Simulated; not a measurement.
In doubt: masses and optical values from hybrid runs of this build are listed as unsure, which bears on the screening that GW takes from such a start.

Rows from a G0W0 calculation on TiS3 (layers cut from the bulk crystal) (G0W0 on HSE06, plane waves, PAW; PAW set soft_1; 2×4×1 mesh, 218 empty bands, screening to 31 eV, PAW set soft_1 files), in eV. Spin-orbit coupling is left out.

```csv
row,k,band,start,Σx,Σc at the solution,Vxc
A,Γ,c2,-4.114,-11.005,-5.175,-17.133
B,Γ,v1,-5.809,-18.896,2.107,-17.481
C,Γ,c1,-4.675,-10.295,-4.785,-15.972
D,Γ,v2,-5.817,-18.721,1.758,-17.637
```

Give the quasiparticle energies and the shift of each level.

The quasiparticle equation reads E = start + Σx + Σc(E) − Vxc.

```csv
row,E (eV),shift (eV)
A,-3.161,+0.953
B,-5.117,+0.692
C,-3.784,+0.892
D,-5.144,+0.674
```

The gap over the computed points goes from 1.13 eV to 1.33 eV.

Limits: not at the basis limit; coarse mesh for a sheet.

Cost of the run (G0W0, HSE06, TiS3, 8 atoms, k-mesh 2×4×1, cutoff 420 eV, 218 empty bands, screening cutoff 31 eV, contour deformation): 8.1 min of wall time on 8 threads of Arm Neoverse N1, shared host.

[Paths, hosts, dates, memory and timing lines, banners, echoed tables and standing remarks are left out of the program output.]

[Logs are printed without paths, hosts, clocks, repeated set-up lines and the standing remarks that a program may print on its own settings, such as how far it seeks lower states.]

[Runs of the session that timed out or met a known fault of the program may be left out.]

[Cells called generated may have been cut or substituted from an entry of the Crystallography Open Database or the Materials Project.]

[Hosts, paths, dates, database ids (printed as entryN), source tags and the programs' standing remarks are cut or masked in the printed files.]
